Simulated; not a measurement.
A series of runs on In2O3 (R-3c).

```cif
data_structure
_symmetry_space_group_name_H-M 'P 1'
_symmetry_Int_Tables_number 1
_cell_length_a 5.7818
_cell_length_b 5.7818
_cell_length_c 5.7818
_cell_angle_alpha 56.655
_cell_angle_beta 56.655
_cell_angle_gamma 56.655
_cell_volume 126.11
loop_
_atom_site_label
_atom_site_type_symbol
_atom_site_fract_x
_atom_site_fract_y
_atom_site_fract_z
_atom_site_occupancy
In1 In 0.35731 0.35731 0.35731 1
In2 In 0.14269 0.14269 0.14269 1
In3 In 0.64269 0.64269 0.64269 1
In4 In 0.85731 0.85731 0.85731 1
O5 O 0.54800 0.95200 0.25000 1
O6 O 0.25000 0.54800 0.95200 1
O7 O 0.95200 0.25000 0.54800 1
O8 O 0.45200 0.04800 0.75000 1
O9 O 0.75000 0.45200 0.04800 1
O10 O 0.04800 0.75000 0.45200 1
```

The cell and positions come from the Crystallography Open Database and are kept as given unless a step says otherwise. This is not the form that In2O3 usually takes at ambient conditions. PAW set soft_2, made with PBE.

Gaps on one mesh (4×4×4 mesh, 526 empty bands, screening to 150 eV) as the start is changed. Program: an electronic-structure code.

```csv
run,U (eV),start gap (eV),G0W0 gap (eV)
LDA,0,1.184,2.419
"LDA+U(In-d,3)",3,1.220,2.442
"LDA+U(In-d,10)",10,1.280,2.502
```

**Question.** Fit the last column against U by a straight line and predict the withheld run, LDA+U(In-d,4) (U = 4). How good is the prediction?

Least squares: the means are x = 4.333 and y = 2.455 eV; Σ(x − x̄)(y − ȳ) = 0.4408 and Σ(x − x̄)² = 52.67, so the slope is 0.00837.

G0W0: 2.418 +0.00837 x eV, with an r.m.s. residual of 0.001 eV. It predicts 2.452 eV; the run gave 2.451 eV, a miss of −0.001 eV, 1 % of the range of the series. The prediction is good.

The slopes are 0.009 (start) and 0.008 (G0W0) eV per unit.

Limits: not at the basis limit; no spin-orbit coupling.

Measured cost of this study's runs, whether or not they are used above (G0W0, In2O3, 10 atoms, k-mesh 4×4×4, cutoff 420 eV, 526 empty bands, screening cutoff 150 eV, contour deformation), all on 1 × NVIDIA H100 80GB HBM3 (shared by up to 6 runs) with 3 threads of AMD EPYC 7R13 (Zen 3), shared host:

| level | runs | wall time |
| --- | --- | --- |
| LDA | 1 | 2 min |
| LDA+U | 3 | 88 s to 1.9 min each |

[Paths, hosts, dates, memory and timing lines, banners, echoed tables and standing remarks are left out of the program output.]

[Logs are printed without paths, hosts, clocks, repeated set-up lines and the standing remarks that a program may print on its own settings, such as how far it seeks lower states.]

[Runs of the session that timed out or met a known fault of the program may be left out.]

[Cells called generated may have been cut or substituted from an entry of the Crystallography Open Database or the Materials Project.]

[Hosts, paths, dates, database ids (printed as entryN), source tags and the programs' standing remarks are cut or masked in the printed files.]
